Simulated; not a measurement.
**Cu_Al (+1) in a 72-atom cell of AlN (P6_3mc)**

Wanted: the geometry of Cu_Al at charge +1 in AlN (P6_3mc), and the states that it brings. We take a cell of 72 host atoms with 1 Al taken out and 1 Cu put in.

Calculated with an electronic-structure code; plane-wave PAW DFT, r2SCAN; relaxation and single points of a defect supercell at fixed charge in a uniform background.

## Step 1: Starting point

The cell holds 72 atoms: 35 Al, 36 N and 1 Cu. Its edges and angles: a = 9.320 Å, b = 9.320 Å, c = 9.956 Å, α = 90.0°, β = 90.0°, γ = 120.0°. It derives from AlN (space group P6_3mc). Nearest the centre at fractional (0.444, 0.556, 0.500): Cu34 at 0.00 Å, N11 at 1.89 Å, N43 at 1.89 Å, N35 at 1.89 Å, N40 at 1.90 Å, Al9 at 3.07 Å, Al13 at 3.07 Å, Al41 at 3.07 Å. The cell carries charge +1.

Coordinates:

```xyz
72
Lattice="9.3196 0.0000 0.0000 -4.6598 8.0710 0.0000 0.0000 0.0000 9.9565" Properties=species:S:1:pos:R:3 pbc="T T T"
Al    1.5533    0.8968    2.4852
Al    0.0000    1.7936    4.9743
N     1.5533    0.8968    4.3848
N     0.0000    1.7936    1.8957
Al    1.5533    0.8968    7.4634
Al    0.0000    1.7936    9.9525
N     1.5533    0.8968    9.3631
N     0.0000    1.7936    6.8739
Al    0.0000    3.5871    2.4852
Al   -1.5533    4.4839    4.9743
N     0.0000    3.5871    4.3848
N    -1.5533    4.4839    1.8957
Al    0.0000    3.5871    7.4634
Al   -1.5533    4.4839    9.9525
N     0.0000    3.5871    9.3631
N    -1.5533    4.4839    6.8739
Al   -1.5533    6.2774    2.4852
Al   -3.1065    7.1742    4.9743
N    -1.5533    6.2774    4.3848
N    -3.1065    7.1742    1.8957
Al   -1.5533    6.2774    7.4634
Al   -3.1065    7.1742    9.9525
N    -1.5533    6.2774    9.3631
N    -3.1065    7.1742    6.8739
Al    4.6598    0.8968    2.4852
Al    3.1065    1.7936    4.9743
N     4.6598    0.8968    4.3848
N     3.1065    1.7936    1.8957
Al    4.6598    0.8968    7.4634
Al    3.1065    1.7936    9.9525
N     4.6598    0.8968    9.3631
N     3.1065    1.7936    6.8739
Al    3.1065    3.5871    2.4852
Cu    1.5533    4.4839    4.9743
N     3.1065    3.5871    4.3848
N     1.5533    4.4839    1.8957
Al    3.1065    3.5871    7.4634
Al    1.5533    4.4839    9.9525
N     3.1065    3.5871    9.3631
N     1.5533    4.4839    6.8739
Al    1.5533    6.2774    2.4852
Al    0.0000    7.1742    4.9743
N     1.5533    6.2774    4.3848
N     0.0000    7.1742    1.8957
Al    1.5533    6.2774    7.4634
Al    0.0000    7.1742    9.9525
N     1.5533    6.2774    9.3631
N     0.0000    7.1742    6.8739
Al    7.7663    0.8968    2.4852
Al    6.2130    1.7936    4.9743
N     7.7663    0.8968    4.3848
N     6.2130    1.7936    1.8957
Al    7.7663    0.8968    7.4634
Al    6.2130    1.7936    9.9525
N     7.7663    0.8968    9.3631
N     6.2130    1.7936    6.8739
Al    6.2130    3.5871    2.4852
Al    4.6598    4.4839    4.9743
N     6.2130    3.5871    4.3848
N     4.6598    4.4839    1.8957
Al    6.2130    3.5871    7.4634
Al    4.6598    4.4839    9.9525
N     6.2130    3.5871    9.3631
N     4.6598    4.4839    6.8739
Al    4.6598    6.2774    2.4852
Al    3.1065    7.1742    4.9743
N     4.6598    6.2774    4.3848
N     3.1065    7.1742    1.8957
Al    4.6598    6.2774    7.4634
Al    3.1065    7.1742    9.9525
N     4.6598    6.2774    9.3631
N     3.1065    7.1742    6.8739
```

Known beforehand: the electronic dielectric constant, (4.49, 4.49, 4.72), and the static one, (8.15, 8.15, 9.65), computed on the host (DFPT, PBEsol, on the r2SCAN cell), and a cell off the functional's own equilibrium shifts the ionic part.

The cell's shortest repeat is 9.3 Å.

The run is spin-polarised, with the moment locked to 3 μB.

## Step 2: Geometry, r2SCAN

Each atom starts 0.05 Å or so off its site in a random direction: a symmetric start keeps its symmetry, and would miss off-centre moves and Jahn–Teller distortions. Forces are taken at one point at (¼, ¼, ¼). The cell holds 1 electron fewer than the neutral one, with a uniform background that keeps it neutral on the whole. The moment is locked at 3 μB to get this spin state; other moments, where tried, are runs of their own.

qp1_M3.relax/input.yaml

```yaml
crystal:
  lattice:
    - [9.31956554, 9.0e-08, 0.0]
    - [-4.65978284, 8.07098046, 0.0]
    - [0.0, 0.0, 9.95647772]
  atoms:
    - { symbol: Al, position: [0.22222222, 0.11111111, 0.24960167] }
    - { symbol: Al, position: [0.11111111, 0.22222222, 0.49960167] }
    - { symbol: "N", position: [0.22222222, 0.11111111, 0.44039833] }
    - { symbol: "N", position: [0.11111111, 0.22222222, 0.19039833] }
    - { symbol: Al, position: [0.22222222, 0.11111111, 0.74960167] }
    - { symbol: Al, position: [0.11111111, 0.22222222, 0.99960167] }
    - { symbol: "N", position: [0.22222222, 0.11111111, 0.94039833] }
    - { symbol: "N", position: [0.11111111, 0.22222222, 0.69039833] }
    - { symbol: Al, position: [0.22222222, 0.44444444, 0.24960167] }
    - { symbol: Al, position: [0.11111111, 0.55555556, 0.49960167] }
    - { symbol: "N", position: [0.22222222, 0.44444444, 0.44039833] }
    - { symbol: "N", position: [0.11111111, 0.55555556, 0.19039833] }
    - { symbol: Al, position: [0.22222222, 0.44444444, 0.74960167] }
    - { symbol: Al, position: [0.11111111, 0.55555556, 0.99960167] }
    - { symbol: "N", position: [0.22222222, 0.44444444, 0.94039833] }
    - { symbol: "N", position: [0.11111111, 0.55555556, 0.69039833] }
    - { symbol: Al, position: [0.22222222, 0.77777778, 0.24960167] }
    - { symbol: Al, position: [0.11111111, 0.88888889, 0.49960167] }
    - { symbol: "N", position: [0.22222222, 0.77777778, 0.44039833] }
    - { symbol: "N", position: [0.11111111, 0.88888889, 0.19039833] }
    - { symbol: Al, position: [0.22222222, 0.77777778, 0.74960167] }
    - { symbol: Al, position: [0.11111111, 0.88888889, 0.99960167] }
    - { symbol: "N", position: [0.22222222, 0.77777778, 0.94039833] }
    - { symbol: "N", position: [0.11111111, 0.88888889, 0.69039833] }
    - { symbol: Al, position: [0.55555556, 0.11111111, 0.24960167] }
    - { symbol: Al, position: [0.44444444, 0.22222222, 0.49960167] }
    - { symbol: "N", position: [0.55555556, 0.11111111, 0.44039833] }
    - { symbol: "N", position: [0.44444444, 0.22222222, 0.19039833] }
    - { symbol: Al, position: [0.55555556, 0.11111111, 0.74960167] }
    - { symbol: Al, position: [0.44444444, 0.22222222, 0.99960167] }
    - { symbol: "N", position: [0.55555556, 0.11111111, 0.94039833] }
    - { symbol: "N", position: [0.44444444, 0.22222222, 0.69039833] }
    - { symbol: Al, position: [0.55555556, 0.44444444, 0.24960167] }
    - { symbol: Cu, position: [0.44444444, 0.55555556, 0.49960167], spin: 3.0 }
    - { symbol: "N", position: [0.55555556, 0.44444444, 0.44039833] }
    - { symbol: "N", position: [0.44444444, 0.55555556, 0.19039833] }
    - { symbol: Al, position: [0.55555556, 0.44444444, 0.74960167] }
    - { symbol: Al, position: [0.44444444, 0.55555556, 0.99960167] }
    - { symbol: "N", position: [0.55555556, 0.44444444, 0.94039833] }
    - { symbol: "N", position: [0.44444444, 0.55555556, 0.69039833] }
    - { symbol: Al, position: [0.55555556, 0.77777778, 0.24960167] }
    - { symbol: Al, position: [0.44444444, 0.88888889, 0.49960167] }
    - { symbol: "N", position: [0.55555556, 0.77777778, 0.44039833] }
    - { symbol: "N", position: [0.44444444, 0.88888889, 0.19039833] }
    - { symbol: Al, position: [0.55555556, 0.77777778, 0.74960167] }
    - { symbol: Al, position: [0.44444444, 0.88888889, 0.99960167] }
    - { symbol: "N", position: [0.55555556, 0.77777778, 0.94039833] }
    - { symbol: "N", position: [0.44444444, 0.88888889, 0.69039833] }
    - { symbol: Al, position: [0.88888889, 0.11111111, 0.24960167] }
    - { symbol: Al, position: [0.77777778, 0.22222222, 0.49960167] }
    - { symbol: "N", position: [0.88888889, 0.11111111, 0.44039833] }
    - { symbol: "N", position: [0.77777778, 0.22222222, 0.19039833] }
    - { symbol: Al, position: [0.88888889, 0.11111111, 0.74960167] }
    - { symbol: Al, position: [0.77777778, 0.22222222, 0.99960167] }
    - { symbol: "N", position: [0.88888889, 0.11111111, 0.94039833] }
    - { symbol: "N", position: [0.77777778, 0.22222222, 0.69039833] }
    - { symbol: Al, position: [0.88888889, 0.44444444, 0.24960167] }
    - { symbol: Al, position: [0.77777778, 0.55555556, 0.49960167] }
    - { symbol: "N", position: [0.88888889, 0.44444444, 0.44039833] }
    - { symbol: "N", position: [0.77777778, 0.55555556, 0.19039833] }
    - { symbol: Al, position: [0.88888889, 0.44444444, 0.74960167] }
    - { symbol: Al, position: [0.77777778, 0.55555556, 0.99960167] }
    - { symbol: "N", position: [0.88888889, 0.44444444, 0.94039833] }
    - { symbol: "N", position: [0.77777778, 0.55555556, 0.69039833] }
    - { symbol: Al, position: [0.88888889, 0.77777778, 0.24960167] }
    - { symbol: Al, position: [0.77777778, 0.88888889, 0.49960167] }
    - { symbol: "N", position: [0.88888889, 0.77777778, 0.44039833] }
    - { symbol: "N", position: [0.77777778, 0.88888889, 0.19039833] }
    - { symbol: Al, position: [0.88888889, 0.77777778, 0.74960167] }
    - { symbol: Al, position: [0.77777778, 0.88888889, 0.99960167] }
    - { symbol: "N", position: [0.88888889, 0.77777778, 0.94039833] }
    - { symbol: "N", position: [0.77777778, 0.88888889, 0.69039833] }
  host:
    repeats: [3, 3, 2]
    atoms:
      - { symbol: Al, position: [0.66666667, 0.33333333, 0.49920333] }
      - { symbol: Al, position: [0.33333333, 0.66666667, 0.99920333] }
      - { symbol: "N", position: [0.66666667, 0.33333333, 0.88079667] }
      - { symbol: "N", position: [0.33333333, 0.66666667, 0.38079667] }
total_charge: 1
basis:
  ecutwfc: 500
  xc_grid: 2
hamiltonian:
  xc: r2scan
  pseudopotentials: { kind: paw, paw: { folder: soft_1 } }
kpoints:
  mp_grid: { grid: [1, 1, 1], shift: [0.25, 0.25, 0.25] }
magnetization:
  spin_polarized: true
  initial_magnetization: 3
  spin_locking: { lock_magnetization: hard }
scf:
  occupations: { method: fixed }
  max_iter: 60
output:
  forces: true
  charged_corrections:
    epsilon: [4.49, 4.49, 4.72]
    static_epsilon: [8.15, 8.15, 9.65]
    defect_position: [0.444444, 0.555556, 0.499602]
relax:
  f_tol: 0.02
  max_steps: 80
  random_displacement: { amplitude: 0.05, seed: 9283 }
checkpoint:
  write: "../qp1_M3.relax.run"
  compress: false
  write_wavefunctions: true
  write_every: 100000
```

Run with:

```
dft run input.yaml --threads 4 --pin off --max-ram 15073MiB --backend cpu --events-out ev --progress --plain --runs-dir out
```

Numbers of over 12 decimals in the logs are rounded to 6 here.

The log of the run:

```text
[... repeated set-up lines and file paths are left out, and long positions are rounded to six places ...]
Warning: This run holds its total moment fixed (magnetization.spin_locking.lock_magnetization: hard) and mixes its density by anderson or broyden (scf.mixing.algorithm, typed or taken by auto). [...]
Engine: dft, x86_64-unknown-linux-gnu
Pseudopotentials: kind: paw
Pseudopotential: Al, paw, valence charge 3, recommended cutoff 500 eV (meta_gga), soft_1/Al.paw
Pseudopotential: N, paw, valence charge 5, recommended cutoff 500 eV (meta_gga), soft_1/N.paw
Pseudopotential: Cu, paw, valence charge 19, recommended cutoff 500 eV (meta_gga), soft_1/Cu.paw
Functional definition: r2SCAN
  parameter k0 = 0.174
  parameter k1 = 0.065
  parameter a1 = 4.9479
  exchange = r2scan_x(k0 = k0, k1 = k1, a1 = a1)
  correlation = r2scan_c
Crystal: 72 atoms, lattice volume = 748.907 Å³
Basis set: ecut = 500 eV, 18913 PW (Γ), exchange–correlation on 144×144×150 points (8 copies of the dense FFT grid, shifted against one another)
Bands: 225, of which v1, the nominal top of the filled ones, is band 152 counted from 1 (151 counted from 0)
Symmetry: 1 space group operations
k-points: 1
Non-local potential: Al, projectors of the file, l = 0: 2, l = 1: 2, l = 2: 1
Non-local potential: N, projectors of the file, l = 0: 2, l = 1: 2, l = 2: 1
Non-local potential: Cu, projectors of the file, l = 0: 3, l = 1: 2, l = 2: 3, l = 3: 1
PAW form: soft (Blöchl's): semilocal exchange-correlation on the pseudo side does not see the compensation charge
PAW frozen core: Al, regenerated for the run's functional (the file was generated under x = pbe(κ = 0.804, μ = 0.219515), c = pbe(β = 0.066725))
PAW frozen core: N, regenerated for the run's functional (the file was generated under x = pbe(κ = 0.804, μ = 0.219515), c = pbe(β = 0.066725))
PAW frozen core: Cu, regenerated for the run's functional (the file was generated under x = pbe(κ = 0.804, μ = 0.219515), c = pbe(β = 0.066725))
PAW one-centre angular grid: Al, 302 points (default); XC on 160 Gauss nodes
PAW one-centre angular grid: N, 302 points (default); XC on 160 Gauss nodes
PAW one-centre angular grid: Cu, 590 points (default); XC on 160 Gauss nodes
Initial density: superposition of atomic densities (chi_scale 0.1, normalization cell, long waves kept (reshape's long-wave potential 0.28 eV rms))
Starting moments: Σ|m| = 3 μB on 1 of 72 sites
Initial wavefunctions: pseudopotential atomic-orbital guess
Functional: x = r2scan, c = r2scan; τ floored in thin density (d = 2e-4 eV/Å³)
SCF iter   1: F=—  HF=-39551.163848 eV  |F-HF|=—  |Δ(HF+E_count)|=         —  Δρ=7.54e-2 (↑7.54e-2 ↓7.48e-2)  dr2=1.67e2  dr2_τ=4.88e0  dr2_m=7.34e0  M=3.000 μB ∫|m|=3.004 μB  β_m=1.20  ethr=3.10e-3  ⟨swp⟩=5.0  Hψ=1400  notcnv=0  defer=132
preconditioner: auto → Resta (q_TF=auto, 2.346 Å⁻¹)  ε∞=3.4  [insulator: Δε(μ)=0.526 eV  Ē_g=14.989 eV  n_scr=162 (ndim 8)  ℏωp=23.3 eV  f_vac=0.000  ε∞_Penn≈3.4]
spin=Collinear: Resta preconditioning applied to the charge; magnetization (m = ρ↑ − ρ↓) channel mixes plain (no charge-response kernel on spin).
SCF iter   2: F=—  HF=-39514.205498 eV  |F-HF|=—  |Δ(HF+E_count)|=    3.70e1  Δρ=3.58e-2 (↑3.58e-2 ↓3.57e-2)  dr2=4.61e1  dr2_τ=3.93e-1  dr2_m=2.89e-2  M=3.000 μB ∫|m|=3.124 μB  β_m=1.20  ethr=3.10e-3  ⟨swp⟩=3.0  Hψ=785  notcnv=0  defer=142  κ⁻¹=1.0e0(r=1)
SCF iter   3: F=—  HF=-39513.617379 eV  |F-HF|=—  |Δ(HF+E_count)|=   5.88e-1  Δρ=2.42e-2 (↑1.80e-2 ↓2.42e-2)  dr2=8.34e0  dr2_τ=6.97e-2  dr2_m=4.75e-1  M=3.000 μB ∫|m|=3.302 μB  β_m=1.20  ethr=3.10e-3  ⟨swp⟩=3.0  Hψ=642  notcnv=0  defer=137  κ⁻¹=1.3e-1(r=2)
SCF iter   4: F=—  HF=-39515.813604 eV  |F-HF|=—  |Δ(HF+E_count)|=    2.20e0  Δρ=2.02e-2 (↑1.44e-2 ↓2.02e-2)  dr2=3.61e0  dr2_τ=4.34e-2  dr2_m=7.12e-1  M=3.000 μB ∫|m|=3.151 μB  β_m=1.20  ethr=2.75e-3  ⟨swp⟩=2.0  Hψ=774  notcnv=0  defer=141  κ⁻¹=7.6e-2(r=3)
SCF iter   5: F=—  HF=-39515.780567 eV  |F-HF|=—  |Δ(HF+E_count)|=   3.30e-2  Δρ=1.03e-2 (↑9.86e-3 ↓1.03e-2)  dr2=1.49e0  dr2_τ=2.20e-2  dr2_m=1.78e-2  M=3.000 μB ∫|m|=3.176 μB  β_m=1.20  ethr=1.19e-3  ⟨swp⟩=2.0  Hψ=473  notcnv=0  defer=142  κ⁻¹=5.5e-3(r=4)
SCF iter   6: F=—  HF=-39516.237807 eV  |F-HF|=—  |Δ(HF+E_count)|=   4.57e-1  Δρ=3.09e-3 (↑1.53e-3 ↓3.09e-3)  dr2=9.67e-2  dr2_τ=1.13e-3  dr2_m=8.33e-3  M=3.000 μB ∫|m|=3.139 μB  β_m=1.20  ethr=4.91e-4  ⟨swp⟩=2.0  Hψ=625  notcnv=0  defer=141  κ⁻¹=5.9e-4(r=5)
SCF iter   7: F=—  HF=-39516.243849 eV  |F-HF|=—  |Δ(HF+E_count)|=   6.04e-3  Δρ=1.48e-3 (↑8.25e-4 ↓1.48e-3)  dr2=2.00e-2  dr2_τ=2.41e-4  dr2_m=1.82e-3  M=3.000 μB ∫|m|=3.141 μB  β_m=1.20  ethr=3.19e-5  ⟨swp⟩=2.0  Hψ=473  notcnv=0  defer=143  κ⁻¹=9.9e-5(r=6)
SCF iter   8: F=—  HF=-39516.242858 eV  |F-HF|=—  |Δ(HF+E_count)|=   9.91e-4  Δρ=5.08e-4 (↑4.68e-4 ↓5.08e-4)  dr2=3.28e-3  dr2_τ=6.47e-5  dr2_m=5.17e-5  M=3.000 μB ∫|m|=3.145 μB  β_m=1.20  ethr=6.61e-6  ⟨swp⟩=2.0  Hψ=513  notcnv=0  defer=143  κ⁻¹=1.2e-5(r=7)
SCF iter   9: F=—  HF=-39516.243517 eV  |F-HF|=—  |Δ(HF+E_count)|=   6.59e-4  Δρ=4.39e-4 (↑1.74e-4 ↓4.39e-4)  dr2=2.02e-3  dr2_τ=9.16e-6  dr2_m=1.84e-4  M=3.000 μB ∫|m|=3.143 μB  β_m=1.20  ethr=1.08e-6  ⟨swp⟩=2.0  Hψ=579  notcnv=0  defer=143  κ⁻¹=3.8e-6(r=8)
[...]
relax step   5: F+E_penalty+E_count = -39518.49176204 eV  Δ(F+E_penalty+E_count) = -2.260e-4 eV  max|allowed force component| = 9.355e-3 eV/Å  Δτ_max = 0.0024 Å  (7 SCF iters, accepted)
NSCF: frozen V_eff on 1 k-points
the band table was solved once a step of the walk had ended and its energy, with any forces and stress, was formed, with the checks that follow a solve (2446 applications of the Hamiltonian). They found nothing against the state; [...]
iter 1 solved again at ethr=2.60e-11 eV; its pass at ethr=3.10e-3 eV (dr2=7.88e-8 eV) is discarded
SCF iter   1: F=—  HF=-39518.491762 eV  |F-HF|=—  |Δ(HF+E_count)|=         —  Δρ=2.18e-6 (↑2.01e-6 ↓2.18e-6)  dr2=7.84e-8  dr2_τ=6.91e-10  dr2_m=2.24e-9  M=3.000 μB ∫|m|=3.149 μB  β_m=1.20  ethr=2.60e-11  ⟨swp⟩=1.0  Hψ=1250  notcnv=0
SCF iter   2: F=-39518.491762 eV  HF=-39518.491762 eV  |F-HF|=7.47e-9  |Δ(HF+E_count)|=   6.37e-9  Δρ=1.54e-6 (↑1.43e-6 ↓1.54e-6)  dr2=4.05e-8  dr2_τ=3.07e-10  dr2_m=1.20e-9  M=3.000 μB ∫|m|=3.149 μB  ethr=2.59e-11  ⟨swp⟩=2.5  Hψ=762  notcnv=0
SCF 6 converged in 2 iterations: F = -39518.491762 eV  dr2 = 4.05e-8
NSCF: frozen V_eff on 1 k-points
the band table was solved once a step of the walk had ended and its energy, with any forces and stress, was formed, with the checks that follow a solve (1619 applications of the Hamiltonian). They found nothing against the state; [...]
SCF converged after 2 iterations
Stability not checked: this state was not tested for a lower state beside it, because the mixer in use, unlike msr1, does not test its closes by its own steps (another_mixer; see scf.mixing.algorithm and scf.lower_state_search)
Magnetization: 3.0000 μB (153.0000 up, 150.0000 down)
Absolute magnetization: 3.1560 μB (∫|ρ↑−ρ↓|, with the PAW one-centre terms)
Spin contamination: 0.0114 ħ² per cell (⟨S²⟩ above its minimum at these occupations)
Per-site moments (μB) at R_I (Å): [(-2.7739881215948065e-5, 0.777812), (0.0020735, 0.773483), (0.00140695, 0.773461), [... 69 left out ...]
Free energy (F): -39518.491762 eV
Harris-Foulkes:  -39518.491762 eV  (|F-HF|=7.47e-9)
Internal energy: -39518.491762 eV  (E = F + TS)
E sigma→0 (E₀):  -39518.491762 eV
Fermi energy:    6.823875 (↑ 6.823875, ↓ 6.747795) eV
--- Per-component energies (eV) ---
  E_band       = -161.507914
  E_kinetic    = 5888.665326
  E_local      = -15181.238217  (includes V_loc(G=0)·N_el)
  E_nonlocal   = 2443.346567
  E_hartree    = 6191.176023
  E_xc         = -3481.468577
  E_vxc        = -4285.788954  (∫ρ·V_xc dr)
  E_paw        = -23119.714250  (= ΣΔE_a)
  E_vpaw       = -1638.819171  (= ΣTr[D̂ρ^β])
  E_aug_tail   = 0.000857  (compensation charges beyond the density's cutoff)
  E_vtau       = 229.976790  (kinetic-family band-sum trace: ∫τ·v_τ [+ j·A + Jᵃ·Aᵃ] dr)
  E_ewald      = -12255.790268
  E_core_change = -3.469223  (= ΣΔE_core)
  E_smearing   = -0.000000  (= −TS)
  E_closure    = 0.000000  (closes the sum)
  E_deformation_potential = 17.260200  (in the stress; not in F)
  Σ components = -39518.491762   (vs F -39518.491762, Δ=0.00e0)
--- Forces (eV/Å), atoms counted from 1 ---
  atom   1  Al    -0.00075302    -0.00074744    -0.00496937
  atom   2  Al     0.00176574    -0.00061157     0.00068921
  [... 6 atoms left out ...]
  atom   9  Al    -0.00016331     0.00078814    -0.00193450
  [... 1 atom left out ...]
  atom  11  N     -0.00675803    -0.00038029     0.00108255
  [... 1 atom left out ...]
  atom  13  Al     0.00246142    -0.00133371     0.00053942
  [... 20 atoms left out ...]
  atom  34  Cu     0.00449797    -0.00608444     0.00664523
  atom  35  N      0.00146572     0.00009752     0.00071267
  [... 1 atom left out ...]
  atom  37  Al    -0.00192902    -0.00065530     0.00242912
  [... 2 atoms left out ...]
  atom  40  N     -0.00111121    -0.00091842    -0.00954763
  atom  41  Al     0.00010333     0.00119887    -0.00177808
  [... 1 atom left out ...]
  atom  43  N     -0.00308720     0.00717193    -0.00099393
  [... 1 atom left out ...]
  atom  45  Al     0.00165090     0.00146086     0.00117822
  [... 27 atoms left out ...]
  max |Σ_I F_I| component: 1.35e-2 eV/Å
--- Charged-cell corrections in eV (Makov–Payne, q = +1.000 e, ε = [8.150, 8.150, 9.650]) ---
  F (periodic)     = -39518.491762  (uncorrected; the corrections below are reported, never added to it)
  E_corr1          = +0.262777  (monopole, q²α_M/2ε̄L, of the cell on which ε is isotropic)
  F Makov-Payne    = -39518.228985  (F + E_corr1; no measured alignment; for a localised charge, not one spread in a band: unchecked)
  no potential alignment in this run, which stands beside a crystal: run the host's input off dft write-host-input, and read the two finished runs by dft place-levels (neither reads a slab, a wire or a sheet, whose cell leaves a vacuum)
--- Band table (eV) ---
  k-point 0 ↑: bands = ["-111.0082", "-66.8321", "-66.8124", "-66.6818", [... 217 left out ...] "17.8930", "17.9056", "17.9266", "17.9766"]
  k-point 0 ↓: bands = ["-109.5039", "-65.3248", "-65.3208", "-65.2836", [... 217 left out ...] "17.9410", "17.9588", "17.9822", "18.1378"]
--- Relaxed structure (5 steps of the walk, 5 accepted, 0 SCFs on fresh bases) ---
  F+E_penalty+E_count = -39518.49176204 eV   max|allowed force component| = 9.355e-3 eV/Å
  atoms:
    - { symbol: Al, position: [0.222656, 0.110692, 0.249250] }
    - { symbol: Al, position: [0.110319, 0.218813, 0.500648] }
    [... 6 atoms left out ...]
    - { symbol: Al, position: [0.223627, 0.444844, 0.245666] }
    [... 1 atom left out ...]
    - { symbol: N, position: [0.217753, 0.442303, 0.438253] }
    [... 1 atom left out ...]
    - { symbol: Al, position: [0.218370, 0.442091, 0.749809] }
    [... 20 atoms left out ...]
    - { symbol: Cu, position: [0.445362, 0.555220, 0.498985] }
    - { symbol: N, position: [0.558933, 0.441567, 0.438051] }
    [... 1 atom left out ...]
    - { symbol: Al, position: [0.558258, 0.442092, 0.749946] }
    [... 2 atoms left out ...]
    - { symbol: N, position: [0.445086, 0.555131, 0.694798] }
    - { symbol: Al, position: [0.555676, 0.776849, 0.245651] }
    [... 1 atom left out ...]
    - { symbol: N, position: [0.558289, 0.782819, 0.438115] }
    [... 1 atom left out ...]
    - { symbol: Al, position: [0.558220, 0.781894, 0.749798] }
    [... 27 atoms left out ...]
```

It took 1.9 min on 4 threads of Intel Xeon Platinum 8375C at 2.90GHz (Ice Lake), shared host; peak memory 2.9 GiB; 7.2 min of CPU time.

(Part 1 of 2 ends here.)

[Logs are printed without paths, hosts, clocks, repeated set-up lines and the standing remarks that a program may print on its own settings, such as how far it seeks lower states.]

[Hosts, paths, dates, database ids (printed as entryN), source tags and the programs' standing remarks are cut or masked in the printed files.]

[A defect's name tells the site on which it was built; relaxed atoms can leave that site.]

[For some hosts the program warned that the k-mesh of the response run may be too coarse for force constants and the static dielectric constant; such warnings are not shown here.]
